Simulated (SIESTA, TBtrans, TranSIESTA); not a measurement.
# Green-function transport: point contact of two Al(111) tips, apexes (Al and Al) 3.21 Å apart as built, 3 x 3 cell (relaxed at zero bias, lead layers held), part 3 of 4

The experiment to be met: the first peak of the conductance histogram of aluminium at 4.2 K lies at about 0.8 G0 and is taken as a one-atom contact (Quantum properties of atomic-sized conductors (review, 2002), arXiv cond-mat/0208239). Aim: how much does the transmission of point contact of two Al(111) tips, apexes (Al and Al) 3.21 Å apart as built, 3 x 3 cell (relaxed at zero bias, lead layers held) hang on the level of theory, and what does each level cost? The current runs along the third cell vector; the first and last atoms are layers of the leads.

SIESTA 5.4.2, TBtrans 5.4.2 and TranSIESTA 5.4.2; PBE, numerical atomic orbitals (SZP), PseudoDojo norm-conserving files converted to PSML; other levels are named step by step (the session's first sound run).

So far, transmission at the Fermi level: step 5 (transmission at zero bias, case PBE, SZP, periodic) 1.10; step 7 (case basis SZ) 1.10. Also open channels of the lead: step 5 12.1.

### Step 8. Self-consistent junction, 0 V, case basis DZP

This step: PBE, numerical atomic orbitals (DZP), PseudoDojo norm-conserving files converted to PSML; periodic run of the junction (SIESTA 5.4.2).

Changed here: basis DZP. A smaller basis is cheaper as a rule and a larger one more complete; the conductance shows what that is worth. The electrode was run again at this level first.

File DEV.fdf:

```
SystemLabel DEV
NumberOfAtoms 71
NumberOfSpecies 1
%block ChemicalSpeciesLabel
  1 13 Al
%endblock ChemicalSpeciesLabel
LatticeConstant 1.0 Ang
%block LatticeVectors
  8.570134 0.000000 0.000000
  4.285067 7.421954 0.000000
  0.000000 0.000000 26.301701
%endblock LatticeVectors
AtomicCoordinatesFormat Ang
%block AtomicCoordinatesAndAtomicSpecies
  0.000000 0.000000 1.166248 1
  1.428356 2.473985 1.166248 1
  2.856711 4.947969 1.166248 1
  2.856711 0.000000 1.166248 1
  4.285067 2.473985 1.166248 1
  5.713423 4.947969 1.166248 1
  5.713423 0.000000 1.166248 1
  7.141778 2.473985 1.166248 1
  8.570134 4.947969 1.166248 1
  1.428356 0.824662 3.498743 1
  2.856711 3.298646 3.498743 1
  4.285067 5.772631 3.498743 1
  4.285067 0.824662 3.498743 1
  5.713423 3.298646 3.498743 1
  7.141778 5.772631 3.498743 1
  7.141778 0.824662 3.498743 1
  8.570134 3.298646 3.498743 1
  9.998490 5.772631 3.498743 1
  2.856711 1.649323 5.831238 1
  4.285067 4.123308 5.831238 1
  5.713423 6.597292 5.831238 1
  5.713423 1.649323 5.831238 1
  7.141778 4.123308 5.831238 1
  8.570134 6.597292 5.831238 1
  8.570134 1.649323 5.831238 1
  9.998490 4.123308 5.831238 1
  11.426846 6.597292 5.831238 1
  5.713423 5.014704 8.147577 1
  4.227273 2.440618 8.147577 1
  7.199572 2.440618 8.147577 1
  5.713423 3.298646 10.428397 1
  5.713423 3.298646 13.531242 1
  5.713423 5.021175 15.815597 1
  4.221669 2.437382 15.815598 1
  7.205176 2.437383 15.815598 1
  2.856711 1.649323 18.137969 1
  4.285067 4.123308 18.137969 1
  5.713423 6.597292 18.137969 1
  5.713423 1.649323 18.137969 1
  7.141778 4.123308 18.137969 1
  8.570134 6.597292 18.137969 1
  8.570134 1.649323 18.137969 1
  9.998490 4.123308 18.137969 1
  11.426846 6.597292 18.137969 1
  0.000000 0.000000 20.470464 1
  1.428356 2.473985 20.470464 1
  2.856711 4.947969 20.470464 1
  2.856711 0.000000 20.470464 1
  4.285067 2.473985 20.470464 1
  5.713423 4.947969 20.470464 1
  5.713423 0.000000 20.470464 1
  7.141778 2.473985 20.470464 1
  8.570134 4.947969 20.470464 1
  1.428356 0.824662 22.802959 1
  2.856711 3.298646 22.802959 1
  4.285067 5.772631 22.802959 1
  4.285067 0.824662 22.802959 1
  5.713423 3.298646 22.802959 1
  7.141778 5.772631 22.802959 1
  7.141778 0.824662 22.802959 1
  8.570134 3.298646 22.802959 1
  9.998490 5.772631 22.802959 1
  2.856711 1.649323 25.135454 1
  4.285067 4.123308 25.135454 1
  5.713423 6.597292 25.135454 1
  5.713423 1.649323 25.135454 1
  7.141778 4.123308 25.135454 1
  8.570134 6.597292 25.135454 1
  8.570134 1.649323 25.135454 1
  9.998490 4.123308 25.135454 1
  11.426846 6.597292 25.135454 1
%endblock AtomicCoordinatesAndAtomicSpecies
XC.Functional GGA
XC.Authors PBE
PAO.BasisSize DZP
PAO.EnergyShift 0.01 Ry
PAO.SplitNorm 0.15
Mesh.Cutoff 250 Ry
ElectronicTemperature 300 K
Spin non-polarized
MaxSCFIterations 200
SCF.MustConverge true
SCF.DM.Tolerance 0.0001
SCF.H.Tolerance 0.001 eV
SCF.Mixer.Method Pulay
SCF.Mixer.Weight 0.05
SCF.Mixer.History 10
WriteMullikenPop 1
%block kgrid.MonkhorstPack
  4 0 0 0.0
  0 4 0 0.0
  0 0 2 0.0
%endblock kgrid.MonkhorstPack
%block TS.Elecs
  Left
  Right
%endblock TS.Elecs
%block TS.Elec.Left
  HS ELEC.TSHS
  chemical-potential Left
  semi-inf-direction -A3
  electrode-position 1
  bulk false
  Eta 0.0001 eV
  Out-of-core true
  tbt.Out-of-core false
%endblock TS.Elec.Left
%block TS.Elec.Right
  HS ELEC.TSHS
  chemical-potential Right
  semi-inf-direction +A3
  electrode-position end -1
  bulk false
  Eta 0.0001 eV
  Out-of-core true
  tbt.Out-of-core false
%endblock TS.Elec.Right
%block TS.ChemPots
  Left
  Right
%endblock TS.ChemPots
%block TS.ChemPot.Left
  mu V/2
  contour.eq
    begin
      C-Left
      T-Left
    end
%endblock TS.ChemPot.Left
%block TS.Contour.C-Left
  part circle
  from -30.0 eV + V/2 to -10 kT + V/2
  points 25
  method g-legendre
%endblock TS.Contour.C-Left
%block TS.Contour.T-Left
  part tail
  from prev to inf
  points 10
  method g-fermi
%endblock TS.Contour.T-Left
%block TS.ChemPot.Right
  mu -V/2
  contour.eq
    begin
      C-Right
      T-Right
    end
%endblock TS.ChemPot.Right
%block TS.Contour.C-Right
  part circle
  from -30.0 eV - V/2 to -10 kT - V/2
  points 25
  method g-legendre
%endblock TS.Contour.C-Right
%block TS.Contour.T-Right
  part tail
  from prev to inf
  points 10
  method g-fermi
%endblock TS.Contour.T-Right
TS.Elecs.Neglect.Principal true
TS.Contours.Eq.Pole 2.5 eV
%block TS.Contours.nEq
  neq
%endblock TS.Contours.nEq
%block TS.Contour.nEq.neq
  part line
  from -|V|/2 - 5 kT to |V|/2 + 5 kT
  delta 0.02 eV
  method mid-rule
%endblock TS.Contour.nEq.neq
SaveElectrostaticPotential true
DM.UseSaveDM true
SolutionMethod diagon
TS.HS.Save true
```

The run is started by

```bash
> OMP_NUM_THREADS=1 mpirun -n 8 siesta DEV.fdf > dzp.scf0.out
```

What it wrote:

```text
[...]
initatomlists: Number of atoms, orbitals, and projectors:     71   923  1278
siesta: k-grid: Number of k-points = 23
Attempting to read DM from file... Failed...
InitMesh: MESH = 72 x 72 x 256 = 1327104
[...]
iscf     Eharris(eV)        E_KS(eV)     FreeEng(eV)     dDmax    Ef(eV) dHmax(eV)
[...]
scf:   15    -4460.486156    -4460.486129    -4460.551803  0.000265 -4.394587  0.001929
   scf:   16    -4460.486137    -4460.486133    -4460.551807  0.000040 -4.394612  0.001350
   scf:   17    -4460.486153    -4460.486144    -4460.551814  0.000124 -4.394644  0.000763
   scf:   18    -4460.486148    -4460.486146    -4460.551815  0.000031 -4.394637  0.000454
[...]
SCF Convergence by DM+H criterion
max |DM_out - DM_in|         :     0.0000314419
max |H_out - H_in|      (eV) :     0.0004536526
SCF cycle converged after 18 iterations
siesta:         Total =   -4460.486146
siesta:         Fermi =      -4.394637
dhscf: Vacuum level (max, mean) =   -0.466728   -0.520764 eV
Job completed
```

Run time: 9.5 min. Hardware: 8 MPI ranks of Arm Neoverse N1, shared host; peak memory 2.9 GiB.

The largest force on an atom between the electrode layers is 0.41 eV/Å; atoms there that the relaxation held count too.

### Step 9. Transmission at zero bias, case basis DZP

This step: PBE, numerical atomic orbitals (DZP), PseudoDojo norm-conserving files converted to PSML; Hamiltonian of the periodic cell between leads' self-energies (TBtrans 5.4.2).

File TBT.fdf:

```
TS.Voltage 0 eV
TBT.HS DEV.TSHS
%block TBT.k
  4 0 0 0.0
  0 4 0 0.0
  0 0 1 0.0
%endblock TBT.k
%block TBT.Contour.line
  from -1.02 eV to 1.02 eV
  delta 0.04 eV
  method mid-rule
%endblock TBT.Contour.line
TBT.T.Bulk true
TBT.DOS.Gf true
TBT.T.Eig 5
TBT.Elecs.Eta 0.0001 eV
%include DEV.fdf
```

The run is started by

```bash
> OMP_NUM_THREADS=1 mpirun -n 8 tbtrans TBT.fdf > dzp.tbt0.out
```

What it wrote:

```text
[set-up: chosen lines alone; mixer, timer, moment and ruler lines and repeats of a warning are left out throughout]
                           *  WELCOME TO TBtrans  *
reinit: Reading from file TBT.fdf
reinit: System Label: DEV
tbt: Number of transport k-points = 10
tbt: Electronic temperature (reference)             =  300.0000 K
tbt: No applied bias
tbt:           >> Electrodes <<
tbt: >> Left
tbt:   Chemical shift                               =    0.000000 eV
tbt:   Electronic temperature                       =  300.000000 K
[...]
Overlap          :  S(245,17574)|@R=2 =   0.00
 Right principal cell is extending out with 3456 elements:
    Atom 2 connects with atom 19
    Orbital 24 connects with orbital 245
    Hamiltonian value: |H(24,26570)|@R=-2 =  0.108E-06 eV
    Overlap          :  S(24,26570)|@R=-2 =   0.00
Region (17): [A]-device
  [ 28 -- 44 ]
  [ 1 -- 27 ]
  [ 28 -- 32 ]
  [ 45 -- 71 ]
  [ 32 -- 44 ]
Region (2): [TRI] device region
tbt: [memory] sum of electrode and sparse: 68.303 MB
tbt: Estimated file size of DEV.TBT.nc: 1.822 MB
[...]
Currents (ensure entire Fermi function window):
Left -> Right, V [V] / I [A]:  0.00000     V /  0.00000     A
Left -> Right, V [V] / P [W]:  0.00000     V /  0.00000     W
```

Wall time 8.6 min (8 MPI ranks); peak memory 1.2 GiB.

One spin. Transmission against energy, zero at the Fermi level:

| energy (eV) | transmission |
| --- | --- |
| -1.000 | 1.01 |
| -0.920 | 1.02 |
| -0.880 | 1.02 |
| -0.800 | 1.03 |
| -0.720 | 1.03 |
| -0.640 | 1.03 |
| -0.600 | 1.03 |
| -0.520 | 1.04 |
| -0.440 | 1.05 |
| -0.360 | 1.06 |
| -0.320 | 1.07 |
| -0.240 | 1.08 |
| -0.160 | 1.10 |
| -0.120 | 1.14 |
| -0.040 | 1.08 |
| 0.000 | 1.09 |
| 0.040 | 1.10 |
| 0.120 | 1.13 |
| 0.160 | 1.14 |
| 0.240 | 1.15 |
| 0.320 | 1.16 |
| 0.360 | 1.15 |
| 0.440 | 1.15 |
| 0.520 | 1.16 |
| 0.600 | 1.18 |
| 0.640 | 1.20 |
| 0.720 | 1.22 |
| 0.800 | 1.26 |
| 0.880 | 1.30 |
| 0.920 | 1.31 |
| 1.000 | 1.35 |

The conductance is 1.10 G0, within 0.5 % of that of the case PBE, SZP, periodic. The largest eigenchannels at the Fermi level pass 0.98, 0.063 and 0.043 (means over the transverse mesh).

### Step 10. Self-consistent junction, 0 V, case functional LDA

This step: LDA, numerical atomic orbitals (SZP), PseudoDojo norm-conserving files converted to PSML; periodic run of the junction (SIESTA 5.4.2).

Changed here: functional LDA. The functional moves the levels of the channel against the Fermi level. The electrode was run again at this level first.

DEV.fdf, as its differences from that of step 8:

```diff
@@ -86,5 +86,5 @@
 %endblock AtomicCoordinatesAndAtomicSpecies
-XC.Functional GGA
-XC.Authors PBE
-PAO.BasisSize DZP
+XC.Functional LDA
+XC.Authors PW92
+PAO.BasisSize SZP
 PAO.EnergyShift 0.01 Ry
```

The run is started by

```bash
> OMP_NUM_THREADS=1 mpirun -n 8 siesta DEV.fdf > lda.scf0.out
```

What it wrote:

```text
[...]
initatomlists: Number of atoms, orbitals, and projectors:     71   639  1278
siesta: k-grid: Number of k-points = 23
Attempting to read DM from file... Failed...
InitMesh: MESH = 72 x 72 x 256 = 1327104
[...]
iscf     Eharris(eV)        E_KS(eV)     FreeEng(eV)     dDmax    Ef(eV) dHmax(eV)
[...]
scf:   15    -4527.402039    -4527.402027    -4527.465026  0.000108 -4.580055  0.001623
   scf:   16    -4527.402033    -4527.402030    -4527.465029  0.000055 -4.579992  0.001229
   scf:   17    -4527.402033    -4527.402032    -4527.465030  0.000029 -4.580002  0.001104
   scf:   18    -4527.402035    -4527.402034    -4527.465032  0.000071 -4.579942  0.000509
[...]
SCF Convergence by DM+H criterion
max |DM_out - DM_in|         :     0.0000705008
max |H_out - H_in|      (eV) :     0.0005089865
SCF cycle converged after 18 iterations
siesta:         Total =   -4527.402034
siesta:         Fermi =      -4.579942
dhscf: Vacuum level (max, mean) =   -0.287062   -0.397659 eV
Job completed
```

Run time: 5.1 min. Hardware: 8 MPI ranks; peak memory 2.5 GiB.

The largest force on an atom between the electrode layers is 0.47 eV/Å; atoms there that the relaxation held count too.

### Step 11. Transmission at zero bias, case functional LDA

This step: LDA, numerical atomic orbitals (SZP), PseudoDojo norm-conserving files converted to PSML; Hamiltonian of the periodic cell between leads' self-energies (TBtrans 5.4.2).

TBT.fdf is that of step 9.

The run is started by

```bash
> OMP_NUM_THREADS=1 mpirun -n 8 tbtrans TBT.fdf > lda.tbt0.out
```

What it wrote:

```text
[set-up: chosen lines alone; mixer, timer, moment and ruler lines and repeats of a warning are left out throughout]
                           *  WELCOME TO TBtrans  *
reinit: Reading from file TBT.fdf
reinit: System Label: DEV
tbt: Number of transport k-points = 10
tbt: Electronic temperature (reference)             =  300.0000 K
tbt: No applied bias
tbt:           >> Electrodes <<
tbt: >> Left
tbt:   Chemical shift                               =    0.000000 eV
tbt:   Electronic temperature                       =  300.000000 K
[...]
Overlap          :  S(169,12166)|@R=2 =   0.00
 Right principal cell is extending out with 3456 elements:
    Atom 2 connects with atom 19
    Orbital 16 connects with orbital 169
    Hamiltonian value: |H(16,18394)|@R=-2 =  0.647E-07 eV
    Overlap          :  S(16,18394)|@R=-2 =   0.00
Region (17): [A]-device
  [ 28 -- 44 ]
  [ 1 -- 27 ]
  [ 28 -- 32 ]
  [ 45 -- 71 ]
  [ 32 -- 44 ]
Region (2): [TRI] device region
tbt: [memory] sum of electrode and sparse: 38.487 MB
tbt: Estimated file size of DEV.TBT.nc: 1.268 MB
[...]
Currents (ensure entire Fermi function window):
Left -> Right, V [V] / I [A]:  0.00000     V /  0.00000     A
Left -> Right, V [V] / P [W]:  0.00000     V /  0.00000     W
```

Wall time 3 min (8 MPI ranks); peak memory 0.76 GiB.

One spin. Transmission against energy, zero at the Fermi level:

| energy (eV) | transmission |
| --- | --- |
| -1.000 | 1.03 |
| -0.920 | 1.04 |
| -0.880 | 1.04 |
| -0.800 | 1.05 |
| -0.720 | 1.04 |
| -0.640 | 1.05 |
| -0.600 | 1.05 |
| -0.520 | 1.06 |
| -0.440 | 1.07 |
| -0.360 | 1.07 |
| -0.320 | 1.08 |
| -0.240 | 1.09 |
| -0.160 | 1.11 |
| -0.120 | 1.13 |
| -0.080 | 1.17 |
| -0.040 | 1.10 |
| 0.000 | 1.10 |
| 0.040 | 1.12 |
| 0.120 | 1.14 |
| 0.160 | 1.14 |
| 0.240 | 1.17 |
| 0.320 | 1.21 |
| 0.360 | 1.17 |
| 0.440 | 1.16 |
| 0.520 | 1.18 |
| 0.600 | 1.20 |
| 0.640 | 1.22 |
| 0.720 | 1.25 |
| 0.800 | 1.29 |
| 0.880 | 1.33 |
| 0.920 | 1.35 |
| 1.000 | 1.39 |

The conductance is 1.11 G0, 1.3 % over that of the case PBE, SZP, periodic. The largest eigenchannels at the Fermi level pass 0.99, 0.066 and 0.048 (means over the transverse mesh).

### Step 12. Transmission at zero bias, case transverse k mesh 1×1

This step: PBE, numerical atomic orbitals (SZP), PseudoDojo norm-conserving files converted to PSML; Hamiltonian of the periodic cell between leads' self-energies (TBtrans 5.4.2).

Changed here: transverse k mesh 1×1. Tunnelling and scattering vary across the zone, so the transverse mesh is tested.

TBT.fdf, as its differences from that of step 11:

```diff
@@ -3,4 +3,4 @@
 %block TBT.k
-  4 0 0 0.0
-  0 4 0 0.0
+  1 0 0 0.0
+  0 1 0 0.0
   0 0 1 0.0
```

The run is started by

```bash
> OMP_NUM_THREADS=1 mpirun -n 8 tbtrans TBT.fdf > gamma.tbt0.out
```

What it wrote:

```text
[set-up: chosen lines alone; mixer, timer, moment and ruler lines and repeats of a warning are left out throughout]
                           *  WELCOME TO TBtrans  *
reinit: Reading from file TBT.fdf
reinit: System Label: DEV
tbt: Number of transport k-points = 1
tbt: Electronic temperature (reference)             =  300.0000 K
tbt: No applied bias
tbt:           >> Electrodes <<
tbt: >> Left
tbt:   Chemical shift                               =    0.000000 eV
tbt:   Electronic temperature                       =  300.000000 K
[...]
Overlap          :  S(169,12166)|@R=2 =   0.00
 Right principal cell is extending out with 3456 elements:
    Atom 2 connects with atom 19
    Orbital 16 connects with orbital 169
    Hamiltonian value: |H(16,18394)|@R=-2 =  0.108E-06 eV
    Overlap          :  S(16,18394)|@R=-2 =   0.00
Region (17): [A]-device
  [ 28 -- 44 ]
  [ 1 -- 27 ]
  [ 28 -- 32 ]
  [ 45 -- 71 ]
  [ 32 -- 44 ]
Region (2): [TRI] device region
tbt: [memory] sum of electrode and sparse: 38.487 MB
tbt: Estimated file size of DEV.TBT.nc: 138.211 kB
[...]
Currents (ensure entire Fermi function window):
Left -> Right, V [V] / I [A]:  0.00000     V /  0.00000     A
Left -> Right, V [V] / P [W]:  0.00000     V /  0.00000     W
```

It took 22 s on 8 MPI ranks; peak memory 0.76 GiB.

One spin. The transmission by energy, zero at the Fermi level:

| energy (eV) | transmission |
| --- | --- |
| -1.000 | 0.994 |
| -0.960 | 1.00 |
| -0.880 | 1.02 |
| -0.840 | 1.03 |
| -0.800 | 1.01 |
| -0.720 | 0.904 |
| -0.680 | 0.915 |
| -0.640 | 0.935 |
| -0.560 | 0.988 |
| -0.520 | 1.01 |
| -0.440 | 1.05 |
| -0.400 | 1.07 |
| -0.360 | 1.08 |
| -0.280 | 1.09 |
| -0.240 | 1.10 |
| -0.200 | 1.10 |
| -0.120 | 1.10 |
| -0.080 | 1.10 |
| -0.040 | 1.10 |
| 0.000 | 1.10 |
| 0.040 | 1.10 |
| 0.080 | 1.10 |
| 0.120 | 1.10 |
| 0.200 | 1.09 |
| 0.240 | 1.09 |
| 0.280 | 1.08 |
| 0.360 | 1.09 |
| 0.400 | 1.11 |
| 0.440 | 1.13 |
| 0.520 | 1.16 |
| 0.560 | 1.17 |
| 0.640 | 1.19 |
| 0.680 | 1.21 |
| 0.720 | 1.22 |
| 0.800 | 1.25 |
| 0.840 | 1.26 |
| 0.880 | 1.28 |
| 0.960 | 1.32 |
| 1.000 | 1.34 |

The conductance is 1.10 G0, within 0.5 % of that of the case PBE, SZP, periodic. The largest eigenchannels at the Fermi level pass 0.99, 0.052 and 0.052.

### Step 13. The junction at zero bias

This step: PBE, numerical atomic orbitals (SZP), PseudoDojo norm-conserving files converted to PSML; open system by non-equilibrium Green functions (TranSIESTA 5.4.2).

Changed here: open boundaries. A periodic run needs no contour and no self-energies in its cycle; at zero bias it agrees with the open one where the leads screen well.

DEV.fdf, as its differences from that of step 10:

```diff
@@ -86,4 +86,4 @@
 %endblock AtomicCoordinatesAndAtomicSpecies
-XC.Functional LDA
-XC.Authors PW92
+XC.Functional GGA
+XC.Authors PBE
 PAO.BasisSize SZP
@@ -96,4 +96,6 @@
 SCF.MustConverge true
-SCF.DM.Tolerance 0.0001
-SCF.H.Tolerance 0.001 eV
+SCF.DM.Tolerance 0.002
+SCF.H.Tolerance 0.03 eV
+TS.SCF.DM.Tolerance 0.0001
+TS.SCF.H.Tolerance 2.205e-04 Ry
 SCF.Mixer.Method Pulay
@@ -188,3 +190,5 @@
 DM.UseSaveDM true
-SolutionMethod diagon
-TS.HS.Save true
+SolutionMethod transiesta
+TS.Voltage 0 eV
+TS.SCF.dQ.Converge false
+TS.Contours.nEq.Eta 0.005 eV
```

The run is started by

```bash
> OMP_NUM_THREADS=1 mpirun -n 8 siesta DEV.fdf > open.scf0.out
```

What it wrote:

```text
[...]
initatomlists: Number of atoms, orbitals, and projectors:     71   639  1278
siesta: k-grid: Number of k-points = 23
ts: Voltage                                         =    0.0000 Volts
Attempting to read DM, EDM from TSDE file... Failed...
Attempting to read DM from file... Failed...
InitMesh: MESH = 72 x 72 x 256 = 1327104
[...]
iscf     Eharris(eV)        E_KS(eV)     FreeEng(eV)     dDmax    Ef(eV) dHmax(eV)
[...]
ts-scf:   15    -4513.174634    -4513.537497    -4513.537497  0.001017 -4.935324  0.005588
ts-q:    46.384    76.322     3.428    75.239     5.353 -0.594E+00
ts-scf:   16    -4513.445619    -4513.493488    -4513.493488  0.000368 -4.935324  0.001945
ts-q:    46.388    76.325     3.428    75.242     5.353 -0.584E+00
ts-scf:   17    -4513.598444    -4513.543844    -4513.543844  0.000158 -4.935324  0.002607
ts-q:    46.382    76.320     3.427    75.237     5.353 -0.600E+00
ts-scf:   18    -4513.373292    -4513.462065    -4513.462065  0.000239 -4.935324  0.002758
[...]
Total charge                  [Q]  :    212.39377
Excess charge                [dQ]  : -6.06229E-01
siesta:         Total =   -4439.112837
siesta:         Fermi =      -4.935324
dhscf: Vacuum level (max, mean) =   -0.506458   -0.570882 eV
Job completed
```

The job ended after 8.6 min (8 MPI ranks; peak memory 2.6 GiB).

The run finished with changed settings (negf = true); it serves as a test.

The cycle met its tolerances with 0.61 electrons missing, so this case is not a sound solution and its transmission is not used. The charge balance is the check that shows it.

[end of part 3 of 4]

[Logs are printed without paths, hosts, clocks, repeated set-up lines and the standing remarks that a program may print on its own settings, such as how far it seeks lower states.]

[Hosts, paths, dates, database ids (printed as entryN), source tags and the programs' standing remarks are cut or masked in the printed files.]

[The hand estimate by Mott's formula is printed only where it lies within 25 % of the full integral.]
